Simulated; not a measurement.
Below: the Im ε against photon energy of AlAs, space group F-43m.

Method: DFT, PBE, plane-wave PAW, default files, scalar-relativistic, independent-particle optical response without local fields. Run with response mesh 8×8×8, line width 0.1 eV, cutoff 420 eV, fixed occupations. The atoms keep their fractional positions in the strained cell; they aren't relaxed. Excitons and phonon-assisted transitions are missing, and so are local fields; PBE gaps are as a rule too small, which pulls the onset down and ε∞ up.

Table of Im ε, any direction by photon energy; read off at these points:

photon energy (eV), Im ε, any direction and a bar:
```
    2.000        0.0 
    2.250        0.2 
    2.500        0.7 
    2.750        1.1 #
    3.000        2.5 ##
    3.250       11.6 ########
    3.500       10.9 ########
    3.750       13.4 #########
    4.000       22.0 ###############
    4.250       41.6 #############################
    4.300       43.5 ##############################
    4.500       24.7 #################
    4.750       15.8 ###########
    5.000       12.6 #########
    5.250       12.6 #########
    5.450       16.0 ###########
    5.500       15.7 ###########
    5.750       10.4 #######
    6.000        8.1 ######
    6.250        7.2 #####
    6.500        6.0 ####
    6.750        5.1 ###
    7.000        4.5 ###
    7.250        3.9 ###
    7.500        3.4 ##
    7.750        3.3 ##
    8.000        2.9 ##
    8.250        2.5 ##
    8.500        2.2 ##
    8.750        1.9 #
    9.000        1.8 #
    9.250        1.7 #
    9.500        1.4 #
    9.750        1.3 #
   10.000        1.2 #
   10.250        1.0 #
   10.500        0.9 #
   10.750        0.8 #
   11.000        0.7 
   11.250        0.6 
   11.500        0.6 
   11.750        0.5 
   12.000        0.5 
   12.250        0.4 
   12.500        0.4 
   12.750        0.4 
   13.000        0.3 
   13.250        0.3 
   13.500        0.3 
   13.750        0.3 
   14.000        0.3
```

Read off the main features.

Light drives vertical transitions, so the absorption sets in only above the least direct gap, 2.21 eV, apart from the broadening. The Im ε, any direction has its highest peak at 4.3 eV. It passes 3 % of its top at 2.9 eV.

Measured cost: 4.4 s on 4 threads of Arm Neoverse V1, shared host (SCF and optical response, PBE, AlAs, 2 atoms, k-mesh 7×7×7, cutoff 420 eV, dense mesh 8×8×8).

[Logs are printed without paths, hosts, clocks, repeated set-up lines and the standing remarks that a program may print on its own settings, such as how far it seeks lower states.]

[Hosts, paths, dates, database ids (printed as entryN), source tags and the programs' standing remarks are cut or masked in the printed files.]
